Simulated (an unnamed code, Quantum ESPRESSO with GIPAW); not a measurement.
# From a shielding tensor to span, skew and asymmetry: 15N in BN

A GIPAW calculation (PBEsol, plane-wave PAW, Quantum ESPRESSO with GIPAW in a patched development version; no macroscopic shape term) gives this shielding tensor, in ppm and Cartesian axes, for one N site of BN (atom 1; bound to B3; site symmetry 3m):

```
     30.62        0.00        0.00
      0.00       30.62        0.00
      0.00        0.00      255.81
```

The cell is the R3m form of a database entry, static and at 0 K.

**Task.** Find the isotropic shielding, the principal values, span and skew, and the reduced anisotropy and asymmetry.

1. The isotropic value is a third of the trace: (30.62 + 30.62 + 255.81) / 3 = 105.7 ppm.

2. Line positions depend to first order on the symmetric part alone, (σ + σᵀ)/2, which here differs from the tensor by rounding at most. Less the isotropic value it is

```
    -75.06        0.00        0.00
      0.00      -75.06        0.00
      0.00        0.00      150.13
```

3. For this traceless matrix D, let p = tr(D²)/6 = 5635 and q = det(D)/2 = 422945. With φ = arccos(q / p^(3/2)) / 3 = 0.00°, the eigenvalues are 2√p cos(φ + 120°·m): 150.1, -75.1 and -75.1. So σ11 = 30.6, σ22 = 30.6 and σ33 = 255.8 ppm.

4. Span Ω = σ33 − σ11 = 225.2 ppm. Skew κ = 3(σ_iso − σ22)/Ω = 1.00.

5. In the Haeberlen order, zz is the value farthest from σ_iso (255.8), yy the nearest (30.6). The reduced anisotropy is σ_zz − σ_iso = 150.1 ppm and η = (σ_yy − σ_xx)/(σ_zz − σ_iso) = 0.00. η = 0 and κ = ±1 follow from the axis through the site.

6. From the shielding alone, a static powder pattern of a rigid site is 225.2 ppm wide, with its peak 225.2 ppm from the most shielded edge.

Wall times in the study that this comes from, which may hold more runs than are used here (PBEsol, BN, 2 atoms, k-mesh 8×8×8, cutoff 55 Ry), all on 4 MPI ranks of Arm Neoverse V1, shared host:

| program | run | wall time |
| --- | --- | --- |
| Quantum ESPRESSO's pw.x | SCF | 6.6 s |
| Quantum ESPRESSO's gipaw.x | NMR shieldings | 49 s |

Each time is that of one step. Some steps read the files of earlier runs, which need not all be listed here.

[Banner, clock, file and message-heading lines were taken out of the pw.x and gipaw.x logs.]

[Logs are printed without paths, hosts, clocks, repeated set-up lines and the standing remarks that a program may print on its own settings, such as how far it seeks lower states.]

[Hosts, paths, dates, database ids (printed as entryN), source tags and the programs' standing remarks are cut or masked in the printed files.]

[This study's Quantum ESPRESSO runs used a patched development version (8.0dev).]
